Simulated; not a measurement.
# YOF (R-3m): the host for defect calculations

Aim: the runs on the perfect crystal YOF (R-3m) that a defect calculation needs first.

Main program and level: unnamed code; plane-wave PAW DFT, PBEsol; relaxation of the host's cell and atoms, in the first sound run; inputs show where later runs differ.

## (1) Set-up

The structure is trigonal, space group R-3m (No. 166). The conventional cell has a = 3.796 Å, b = 3.796 Å, c = 18.890 Å, α = 90.00°, β = 90.00°, γ = 120.00°. Nearest to Y lie 4 O at 2.26 to 2.27 Å and 4 F at 2.42 to 2.43 Å. Nearest to O lie 4 Y at 2.26 to 2.27 Å. F has 4 Y at 2.42 to 2.43 Å nearest. Farther neighbours and most contacts between anions are not listed.

## (2) Host cell relaxation

Cell and atoms are relaxed together, until forces and stress fall under their thresholds.

File cell/input.yaml:

```yaml
crystal:
  lattice:
    - [1.8978527, 1.0957258, 6.2966315]
    - [-1.8978527, 1.0957258, 6.2966315]
    - [0.0, -2.1914516, 6.2966315]
  atoms:
    - { symbol: "Y", position: [0.74157135, 0.74157135, 0.74157135] }
    - { symbol: "Y", position: [0.25842865, 0.25842865, 0.25842865] }
    - { symbol: O, position: [0.62116735, 0.62116735, 0.62116735] }
    - { symbol: O, position: [0.37883265, 0.37883265, 0.37883265] }
    - { symbol: F, position: [0.13052214, 0.13052214, 0.13052214] }
    - { symbol: F, position: [0.86947786, 0.86947786, 0.86947786] }
basis:
  ecutwfc: 420
  xc_grid: 2
hamiltonian:
  xc: pbesol
kpoints:
  mp_grid: { grid: [9, 9, 9] }
scf:
  occupations: { method: fixed }
  max_iter: 100
relax:
  f_tol: 0.005
  max_steps: 60
  cell: {}
output:
  forces: true
  stress: true
checkpoint:
  write: "../cell.run"
  compress: false
  write_wavefunctions: false
  write_every: 100000
```

Started as:

```
$ dft run input.yaml --threads 2 --pin off --max-ram 3768MiB --backend cpu --events-out ev --progress --plain --runs-dir out
```

Numbers of over 12 decimals in the logs are rounded to 6 here.

The program printed:

```text
[... repeated set-up lines and file paths are left out, and long positions are rounded to six places ...]
basis.fft_grid_basis auto: the FFT boxes are laid along the combinations [[1, 0, -1], [0, 1, -1], [0, 0, 1]] of the cell's own vectors, 3.796, 3.796 and 6.667 Å long. The dense box has 27×27×45 points. [...]
Engine: dft, aarch64-unknown-linux-gnu
Pseudopotentials: kind: paw
Pseudopotential: Y, paw, valence charge 11, recommended cutoff 420 eV (normal), Y.paw
Pseudopotential: O, paw, valence charge 6, recommended cutoff 420 eV (normal), O.paw
Pseudopotential: F, paw, valence charge 7, recommended cutoff 420 eV (normal), F.paw
Functional definition: PBEsol
  exchange = pbesol_x
  correlation = pbesol_c
Crystal: 6 atoms, lattice volume = 78.564 Å³
Basis set: ecut = 420 eV, 1533 PW (Γ), FFT grids on a1−a3, a2−a3, a3, exchange–correlation on 54×54×90 points (8 copies of the dense FFT grid, shifted against one another)
Bands: 30, of which v1, the nominal top of the filled ones, is band 24 counted from 1 (23 counted from 0)
Symmetry: 12 space group operations
Space group: R-3m (ITA 166), of the structure as read, at distance tolerance 4.3e-5 Å
k-points: 85 of 729
Non-local potential: Y, projectors of the file, l = 0: 3, l = 1: 2, l = 2: 2, l = 3: 1
Non-local potential: O, projectors of the file, l = 0: 2, l = 1: 2, l = 2: 1
Non-local potential: F, projectors of the file, l = 0: 2, l = 1: 2, l = 2: 1
PAW form: soft (Blöchl's): semilocal exchange-correlation on the pseudo side does not see the compensation charge
PAW frozen core: Y, regenerated for the run's functional, and the local potential with it (the file was generated under x = pbe(κ = 0.804, μ = 0.219515), c = pbe(β = 0.066725))
PAW frozen core: O, regenerated for the run's functional, and the local potential with it (the file was generated under x = pbe(κ = 0.804, μ = 0.219515), c = pbe(β = 0.066725))
PAW frozen core: F, regenerated for the run's functional, and the local potential with it (the file was generated under x = pbe(κ = 0.804, μ = 0.219515), c = pbe(β = 0.066725))
PAW one-centre angular grid: Y, 590 points (default); XC on 64 Gauss nodes
PAW one-centre angular grid: O, 110 points (default); XC on 64 Gauss nodes
PAW one-centre angular grid: F, 110 points (default); XC on 64 Gauss nodes
Initial density: superposition of atomic densities (neutral atoms: chi_scale 0, normalization atom), corrected by the library's trained network
Initial wavefunctions: pseudopotential atomic-orbital guess
Functional: x = pbesol(κ = 0.804, μ = 0.123457), c = pbesol(β = 0.046)
SCF iter   1: F=—  HF=-10325.693617 eV  |F-HF|=—  |Δ(HF+E_count)|=         —  Δρ=1.66e-2  dr2=1.62e-1  ethr=1.77e-3  ⟨swp⟩=4.4  Hψ=9327  notcnv=0  defer=226
preconditioner: auto → Resta (q_TF=auto, 2.513 Å⁻¹)  ε∞=3.7  [insulator: Δε(μ)=4.767 eV  Ē_g=16.780 eV  n_scr=22 (ndim 8)  ℏωp=27.8 eV  f_vac=0.057  ε∞_Penn≈3.7]
SCF iter   2: F=—  HF=-10325.652068 eV  |F-HF|=—  |Δ(HF+E_count)|=   4.15e-2  Δρ=3.82e-3  dr2=6.09e-3  ethr=3.38e-4  ⟨swp⟩=2.0  Hψ=4471  notcnv=0  defer=322
SCF iter   3: F=—  HF=-10325.651114 eV  |F-HF|=—  |Δ(HF+E_count)|=   9.54e-4  Δρ=1.33e-3  dr2=8.74e-4  ethr=1.27e-5  ⟨swp⟩=2.0  Hψ=3819  notcnv=0  defer=249
automatic band count: iteration 3 solves 29 bands in place of 30: the levels show a gap, and the empty bands left out lie too high to hold charge; the band table lists the bands solved (type scf.n_extra_bands for more)
SCF iter   4: F=—  HF=-10325.651280 eV  |F-HF|=—  |Δ(HF+E_count)|=   1.66e-4  Δρ=6.38e-4  dr2=2.81e-4  ethr=1.82e-6  ⟨swp⟩=2.0  Hψ=3650  notcnv=0  defer=250
SCF iter   5: F=—  HF=-10325.651258 eV  |F-HF|=—  |Δ(HF+E_count)|=   2.26e-5  Δρ=1.13e-4  dr2=1.11e-5  ethr=5.86e-7  ⟨swp⟩=2.0  Hψ=3523  notcnv=0  defer=61
SCF iter   6: F=—  HF=-10325.651142 eV  |F-HF|=—  |Δ(HF+E_count)|=   1.15e-4  Δρ=2.88e-5  dr2=6.67e-7  ethr=2.31e-8  ⟨swp⟩=2.0  Hψ=4213  notcnv=0  defer=12
SCF iter   7: F=-10325.651143 eV  HF=-10325.651143 eV  |F-HF|=4.38e-8  |Δ(HF+E_count)|=   6.94e-7  Δρ=5.78e-6  dr2=3.24e-8  ethr=2.08e-10  ⟨swp⟩=4.6  Hψ=8762  notcnv=0
SCF 1 converged in 7 iterations: F = -10325.651143 eV  dr2 = 3.24e-8
  greatest PAW one-centre occupation: 0.993 electrons in one spin orbital (limit 2), on the Y atom at site 1 (counted from 0), in its partial waves of l = 0
relax step   1: F+E_penalty+E_count = -10325.65114300 eV  Δ(F+E_penalty+E_count) = +0.000e0 eV  max|allowed force component| = 1.503e-1 eV/Å  Δτ_max = 0.0000 Å  P = -2.371 GPa  Ω = 78.564 Å³  (7 SCF iters, dr2 threshold 1.00e-7 eV, accepted)
[... the SCF cycles and remarks between the steps are left out from here to the last step ...]
relax step   2: F+E_penalty+E_count = -10325.66594179 eV  Δ(F+E_penalty+E_count) = -1.480e-2 eV  max|allowed force component| = 5.662e-2 eV/Å  Δτ_max = 0.0057 Å  P = +0.915 GPa  Ω = 76.979 Å³  energy of the carried Pulay correction = +6.308e-3 eV  (7 SCF iters, dr2 threshold 6.00e-7 eV, accepted)
relax step   3: F+E_penalty+E_count = -10325.66567990 eV  Δ(F+E_penalty+E_count) = +2.619e-4 eV  max|allowed force component| = 5.195e-2 eV/Å  Δτ_max = 0.0040 Å  P = +0.036 GPa  Ω = 77.390 Å³  energy of the carried Pulay correction = +4.660e-3 eV  (6 SCF iters, dr2 threshold 6.00e-7 eV, accepted)
relax step   4: F+E_penalty+E_count = -10325.66553615 eV  Δ(F+E_penalty+E_count) = +1.437e-4 eV  max|allowed force component| = 1.305e-2 eV/Å  Δτ_max = 0.0025 Å  P = -0.054 GPa  Ω = 77.458 Å³  energy of the carried Pulay correction = +4.386e-3 eV  (5 SCF iters, dr2 threshold 1.69e-7 eV, accepted)
relax step   5: F+E_penalty+E_count = -10325.66565038 eV  Δ(F+E_penalty+E_count) = -1.142e-4 eV  max|allowed force component| = 6.215e-3 eV/Å  Δτ_max = 0.0010 Å  P = -0.006 GPa  Ω = 77.436 Å³  energy of the carried Pulay correction = +4.474e-3 eV  (5 SCF iters, dr2 threshold 1.30e-8 eV, accepted)
relax step   6: F+E_penalty+E_count = -10325.66565706 eV  Δ(F+E_penalty+E_count) = -6.681e-6 eV  max|allowed force component| = 2.566e-3 eV/Å  Δτ_max = 0.0004 Å  P = -0.000 GPa  Ω = 77.436 Å³  energy of the carried Pulay correction = +4.477e-3 eV  (4 SCF iters, dr2 threshold 2.41e-9 eV, accepted)
relax step   7: F+E_penalty+E_count = -10325.66160661 eV  Δ(F+E_penalty+E_count) = +4.050e-3 eV  max|allowed force component| = 2.453e-3 eV/Å  Δτ_max = 0.0000 Å  P = -0.106 GPa  Ω = 77.436 Å³  stress off target by 1.10e-1 GPa  SCF on the basis re-selected at this cell (its energy is not comparable with the rows above)  (6 SCF iters)
relax step   8: F+E_penalty+E_count = -10325.66182907 eV  Δ(F+E_penalty+E_count) = -2.225e-4 eV  max|allowed force component| = 6.312e-5 eV/Å  Δτ_max = 0.0001 Å  P = -0.002 GPa  Ω = 77.384 Å³  energy of the carried Pulay correction = +2.048e-4 eV  (5 SCF iters, dr2 threshold 3.05e-8 eV, accepted)
iter 1 solved again at ethr=1.04e-8 eV; its pass at ethr=3.10e-3 eV (dr2=4.99e-6 eV) is discarded
SCF iter   1: F=—  HF=-10325.661761 eV  |F-HF|=—  |Δ(HF+E_count)|=         —  Δρ=7.94e-6  dr2=1.86e-8  ethr=1.04e-8  ⟨swp⟩=3.6  Hψ=16857  notcnv=0  defer=332
SCF iter   2: F=—  HF=-10325.661644 eV  |F-HF|=—  |Δ(HF+E_count)|=   1.17e-4  Δρ=4.60e-6  dr2=5.80e-9  ethr=3.88e-11  ⟨swp⟩=3.0  Hψ=5454  notcnv=0  defer=129
SCF iter   3: F=—  HF=-10325.661644 eV  |F-HF|=—  |Δ(HF+E_count)|=   4.03e-9  Δρ=2.24e-6  dr2=2.09e-9  ethr=1.21e-11  ⟨swp⟩=2.0  Hψ=3644  notcnv=0  defer=129
SCF iter   4: F=—  HF=-10325.661644 eV  |F-HF|=—  |Δ(HF+E_count)|=   2.40e-9  Δρ=6.24e-7  dr2=3.67e-10  ethr=4.36e-12  ⟨swp⟩=2.0  Hψ=3472  notcnv=0  defer=129
SCF iter   5: F=—  HF=-10325.661644 eV  |F-HF|=—  |Δ(HF+E_count)|=  3.86e-10  Δρ=3.86e-7  dr2=8.07e-11  ethr=1.00e-12  ⟨swp⟩=2.0  Hψ=3474  notcnv=0  defer=129
SCF iter   6: F=-10325.661644 eV  HF=-10325.661644 eV  |F-HF|=7.28e-12  |Δ(HF+E_count)|=  1.13e-10  Δρ=2.66e-7  dr2=3.28e-11  ethr=1.00e-12  ⟨swp⟩=4.0  Hψ=7992  notcnv=0
SCF 9 converged in 6 iterations: F = -10325.661644 eV  dr2 = 3.28e-11
relax step   9: F+E_penalty+E_count = -10325.66164363 eV  Δ(F+E_penalty+E_count) = +1.854e-4 eV  max|allowed force component| = 2.464e-5 eV/Å  Δτ_max = 0.0000 Å  P = -0.005 GPa  Ω = 77.384 Å³  stress off target by 4.87e-3 GPa  SCF on the basis re-selected at this cell (its energy is not comparable with the rows above)  (6 SCF iters)
basis re-selected at this cell: Δ(F+E_penalty+E_count) = +1.854e-4 eV, ΔP = -0.003 GPa vs the last step (what re-selecting the basis moved, of the pressure what is left beyond the Pulay correction that the steps carried, after the strain that the cell walked [...]
SCF converged after 6 iterations
Free energy (F): -10325.661644 eV
Harris-Foulkes:  -10325.661644 eV  (|F-HF|=7.28e-12)
Internal energy: -10325.661644 eV  (E = F + TS)
E sigma→0 (E₀):  -10325.661644 eV
Fermi energy:    8.320838 eV
--- Per-component energies (eV) ---
  E_band       = -200.705880
  E_kinetic    = 1378.633358
  E_local      = -2704.715405  (includes V_loc(G=0)·N_el)
  E_nonlocal   = 346.262357
  E_hartree    = 942.413393
  E_xc         = -651.726381
  E_vxc        = -793.255156  (∫ρ·V_xc dr)
  E_paw        = -6239.073893  (= ΣΔE_a)
  E_vpaw       = -312.466564  (= ΣTr[D̂ρ^β])
  E_aug_tail   = 0.008989  (compensation charges beyond the density's cutoff)
  E_ewald      = -3397.917069
  E_core_change = 0.453007  (= ΣΔE_core)
  E_smearing   = -0.000000  (= −TS)
  E_closure    = 0.000000  (closes the sum)
  Σ components = -10325.661644   (vs F -10325.661644, Δ=0.00e0)
--- Forces (eV/Å), atoms counted from 1 ---
  atom   1  Y      0.00000000     0.00000000    -0.00002464
  atom   2  Y     -0.00000000    -0.00000000     0.00002464
  atom   3  O      0.00000000     0.00000000     0.00002286
  atom   4  O     -0.00000000    -0.00000000    -0.00002286
  atom   5  F      0.00000000     0.00000000     0.00001387
  atom   6  F     -0.00000000    -0.00000000    -0.00001387
  max |Σ_I F_I| component: 2.31e-18 eV/Å
--- Stress (GPa, compression-positive) ---
       -0.004874       0.000000       0.000000
        0.000000      -0.004874      -0.000000
        0.000000      -0.000000      -0.004714
  P = ⅓ Tr σ = -0.0048 GPa (-0.048 kbar)
--- Relaxed structure (7 steps of the walk, 7 accepted, 2 SCFs on fresh bases) ---
  F+E_penalty+E_count = -10325.66164363 eV   max|allowed force component| = 2.464e-5 eV/Å   (the final SCF, on the basis selected at the relaxed cell)
  cell:  # Å, volume = 77.3841 Å³
    - [1.887093, 1.089513, 6.272993]
    - [-1.887093, 1.089513, 6.272993]
    - [0, -2.179027, 6.272993]
  atoms:
    - { symbol: Y, position: [0.741265, 0.741265, 0.741265] }
    - { symbol: Y, position: [0.258735, 0.258735, 0.258735] }
    - { symbol: O, position: [0.621531, 0.621531, 0.621531] }
    - { symbol: O, position: [0.378469, 0.378469, 0.378469] }
    - { symbol: F, position: [0.130145, 0.130145, 0.130145] }
    - { symbol: F, position: [0.869855, 0.869855, 0.869855] }
```

It took 40 s on 2 threads of Arm Neoverse V2, shared host; peak memory 0.44 GiB.

Relaxation path:

```tsv
step	energy less that of the first step (eV)	largest force component (eV/Å)	pressure (GPa)	volume (Å³)
1	0.0000	0.1503	-2.37	78.56
2	-0.0148	0.0566	0.91	76.98
3	-0.0145	0.0519	0.04	77.39
4	-0.0144	0.0130	-0.05	77.46
5	-0.0145	0.0062	-0.01	77.44
6	-0.0145	0.0026	0.00	77.44
7	-0.0105	0.0025	-0.11	77.44
8	-0.0107	0.0001	0.00	77.38
9*	-0.0105	0.0000	0.00	77.38
```

Relaxation steps marked * repeat the geometry before them on a plane-wave basis chosen anew for their cell, so energy and pressure can jump there. The log counts 2 steps on a newly chosen plane-wave basis, not all of them marked here; energy and pressure can jump at such steps.

Forces are held to the 12 operations that the run works with; a distortion that breaks them can't arise in this run.

```tsv
conventional cell, symmetrised	before	after	change
a (Å)	3.796	3.774	-0.6 %
b (Å)	3.796	3.774	-0.6 %
c (Å)	18.890	18.819	-0.4 %
volume (Å³/atom)	13.09	12.90	-1.5 %
```

Final coordinates:

```xyz
6
Lattice="1.8871 1.0895 6.2730 -1.8871 1.0895 6.2730 0.0000 -2.1790 6.2730" Properties=species:S:1:pos:R:3 pbc="T T T"
Y     0.0000    0.0000   13.9499
Y     0.0000    0.0000    4.8691
O     0.0000    0.0000   11.6966
O     0.0000    0.0000    7.1224
F     0.0000    0.0000    2.4492
F     0.0000    0.0000   16.3698
```

This step gave:

```
pressure : -0.004820 GPa
```

The relaxation ends with a largest force component of 2.5e-5 eV/Å and a pressure of 0.00 GPa.

## (3) Dielectric tensors of the host

The response to a uniform electric field gives the electronic dielectric tensor.

This step: plane-wave PAW DFPT, PBEsol; dielectric tensors, Born charges and zone-centre modes of the host.

File eps/input.yaml:

```yaml
crystal:
  lattice:
    - [1.8870925979, 1.0895134194, 6.272993458]
    - [-1.8870925979, 1.0895134194, 6.272993458]
    - [0.0, -2.1790268388, 6.272993458]
  atoms:
    - { symbol: "Y", position: [0.7412651271, 0.7412651271, 0.7412651271] }
    - { symbol: "Y", position: [0.2587348729, 0.2587348729, 0.2587348729] }
    - { symbol: O, position: [0.6215310042, 0.6215310042, 0.6215310042] }
    - { symbol: O, position: [0.3784689958, 0.3784689958, 0.3784689958] }
    - { symbol: F, position: [0.1301448338, 0.1301448338, 0.1301448338] }
    - { symbol: F, position: [0.8698551662, 0.8698551662, 0.8698551662] }
basis:
  ecutwfc: 420
hamiltonian:
  xc: pbesol
kpoints:
  mp_grid: { grid: [7, 7, 7] }
scf:
  occupations: { method: fixed }
  max_iter: 100
phonons:
  method: dfpt
  dielectric: true
  rigid_motions: translations
```

The program printed:

```text
[...]
Crystal: 6 atoms, lattice volume = 77.384 Å³
Basis set: ecut = 420 eV, 1497 PW (Γ), exchange–correlation on 90×90×90 points (8 copies of the dense FFT grid, shifted against one another)
Bands: 30, of which v1, the nominal top of the filled ones, is band 24 counted from 1 (23 counted from 0)
Symmetry: 12 space group operations
k-points: 100 of 343 (irreducible under 2 space group operations, time reversal used)
[...]
SCF iter   1: F=—  HF=-10325.703433 eV  |F-HF|=—  |Δ(HF+E_count)|=         —  Δρ=1.66e-2  dr2=1.59e-1  ethr=1.77e-3  ⟨swp⟩=4.4  Hψ=10962  notcnv=0  defer=280
[...]
SCF iter   9: F=-10325.661608 eV  HF=-10325.661608 eV  |F-HF|=2.36e-11  |Δ(HF+E_count)|=  6.89e-10  Δρ=1.47e-7  dr2=2.31e-11  ethr=1.00e-12  ⟨swp⟩=11.1  Hψ=19060  notcnv=0
SCF 1 converged in 9 iterations: F = -10325.661608 eV  dr2 = 2.31e-11
[...]
NSCF: frozen V_eff on 10 k-points
DFPT response loops at Γ: preconditioner auto → Resta (q_TF=auto, 2.520 Å⁻¹)  ε∞=3.4 (no band partly filled); β = 1.00, the filter's whole step (`scf.mixing.beta` (0.50) is not read by the response loops at its default; [...]
SCF converged after 9 iterations
Free energy (F): -10325.661608 eV
[...]
Internal energy: -10325.661608 eV  (E = F + TS)
E sigma→0 (E₀):  -10325.661608 eV
Fermi energy:    8.277815 eV
[...]
--- Band table (eV; the first three rows and the last of 100) ---
[...]
[... further k-points left out ...]
--- Phonons (Γ-DFPT): 6 representative perturbations + reference, on 100 of 343 k-points (Σ response iterations 22) ---
  k mesh reduced under 2 symmetry operations, with k and −k counted as one. Each operation leaves every solved perturbation unchanged. A smaller set is not considered because the run solves the response to a homogeneous field
  ASR residual: 1.330e-4 → 0.000e0 eV/Å²; symmetrization residual: 1.087e-5 eV/Å²
  ASR residual per site (eV/Å²): 1.33e-4 1.33e-4 5.37e-5 5.37e-5 7.17e-5 7.17e-5
  Γ frequencies (cm⁻¹): 0.00 0.00 0.00 135.21 135.21 227.21 227.21 232.74 239.03 301.37 301.37 352.98 412.15 412.15 460.10 460.10 469.72 482.05
  ε∞ (high-frequency dielectric tensor):
        3.567756     0.000000     0.000000
        0.000000     3.567756     0.000000
        0.000000     0.000000     3.310844
  ε⁰ (static dielectric tensor: ions relaxed, cell fixed):
       13.253719     0.000000    -0.000000
        0.000000    13.253719     0.000000
       -0.000000     0.000000    12.582376
  ε⁰ − ε∞ (ionic part):
        9.685963     0.000000    -0.000000
        0.000000     9.685963     0.000000
       -0.000000     0.000000     9.271532
  softest optical mode at Γ: 135.21 cm⁻¹; the repairs (sum rule, projections) moved no ω² at Γ by more than (2.09 cm⁻¹)²
  Born effective charges Z* (e; rows j = field, columns β = displacement):
    site 0:
         3.77203    0.00000    0.00000
         0.00000    3.77203    0.00000
         0.00000    0.00000    3.53620
    site 1:
         3.77203    0.00000   -0.00000
         0.00000    3.77203    0.00000
         0.00000    0.00000    3.53620
    site 2:
        -2.41718    0.00000   -0.00000
         0.00000   -2.41718   -0.00000
         0.00000   -0.00000   -1.86580
    site 3:
        -2.41718    0.00000    0.00000
         0.00000   -2.41718   -0.00000
         0.00000   -0.00000   -1.86580
    site 4:
        -1.35485    0.00000   -0.00000
         0.00000   -1.35485   -0.00000
         0.00000   -0.00000   -1.67040
    site 5:
        -1.35485    0.00000    0.00000
         0.00000   -1.35485   -0.00000
         0.00000   -0.00000   -1.67040
  Z* charge neutrality: 2.029e-5 e pre-enforcement
  k-mesh period / interband length: 26.4 Å / 1.07 Å = 24.71 at k = (0.0000, 0.0000, 0.0000), direct gap 5.695 eV — 14 or more, which is no proof of convergence
  optical modes at Γ without the LO–TO term, one row a degenerate level:
      ω (cm⁻¹)  modes    IR ((D/Å)²/amu)
        135.21      2             0.0000
        227.21      2            27.0712
        232.74      1             0.0000
        239.03      1            17.8871
        301.37      2             0.0000
        352.98      1             0.0000
        412.15      2            30.3151
        460.10      2             0.0000
        469.72      1             0.0000
        482.05      1             5.4193
  optical modes at Γ + LO–TO along q̂ = [1.0000, 0.0000, 0.0000]:
      ω (cm⁻¹)  modes    IR ((D/Å)²/amu)
        135.21      2             0.0000
        227.21      1            13.5356
        232.74      1             0.0000
        239.03      1            17.8871
        301.37      2             0.0000
        305.04      1             1.6024
        352.98      1             0.0000
        412.15      1            15.1576
        460.10      2             0.0000
        469.72      1             0.0000
        482.05      1             5.4193
        591.70      1            27.0908
  optical modes at Γ + LO–TO along q̂ = [0.0000, 1.0000, 0.0000]:
      ω (cm⁻¹)  modes    IR ((D/Å)²/amu)
        135.21      2             0.0000
        227.21      1            13.5356
        232.74      1             0.0000
        239.03      1            17.8871
        301.37      2             0.0000
        305.04      1             1.6024
        352.98      1             0.0000
        412.15      1            15.1576
        460.10      2             0.0000
        469.72      1             0.0000
        482.05      1             5.4193
        591.70      1            27.0908
  optical modes at Γ + LO–TO along q̂ = [0.0000, 0.0000, 1.0000]:
      ω (cm⁻¹)  modes    IR ((D/Å)²/amu)
        135.21      2             0.0000
        227.21      2            27.0712
        232.74      1             0.0000
        301.37      2             0.0000
        352.98      1             0.0000
        390.33      1             5.1186
        412.15      2            30.3151
        460.10      2             0.0000
        469.72      1             0.0000
        575.48      1            18.1878
```

Elapsed: 3.7 min, on 2 threads; peak memory 1.2 GiB.

Electronic dielectric tensor:

```
3.57 0.00 0.00
0.00 3.57 0.00
0.00 0.00 3.31
```

Static dielectric tensor:

```
13.25  0.00  0.00
 0.00 13.25  0.00
 0.00  0.00 12.58
```

The principal values of the electronic dielectric tensor are 3.31, 3.57 and 3.57. The principal values of the static dielectric tensor are 12.58, 13.25 and 13.25.

## (4) Results

```yaml
primitive_cell_vectors_lengths: 6.641, 6.641, 6.641 Å
electronic_dielectric_constant: principal values (3.31, 3.57, 3.57)
static_dielectric_constant: principal values (12.58, 13.25, 13.25)
gap_on_the_k_mesh_of_the_response_run_pbesol: 5.10 eV
```

**Reading.** First to last step the energy falls by 0.011 eV, across changes of basis; the largest move, 0.007 Å, is that of F6 and 1 other atom alike. The k-mesh can miss the band edges, so this gap is an upper bound at this level. All at zero temperature.

[Logs are printed without paths, hosts, clocks, repeated set-up lines and the standing remarks that a program may print on its own settings, such as how far it seeks lower states.]

[Hosts, paths, dates, database ids (printed as entryN), source tags and the programs' standing remarks are cut or masked in the printed files.]

[Runs of the host that timed out are not shown.]

[For some hosts the program warned that the k-mesh of the response run may be too coarse for force constants and the static dielectric constant; such warnings are not always shown.]
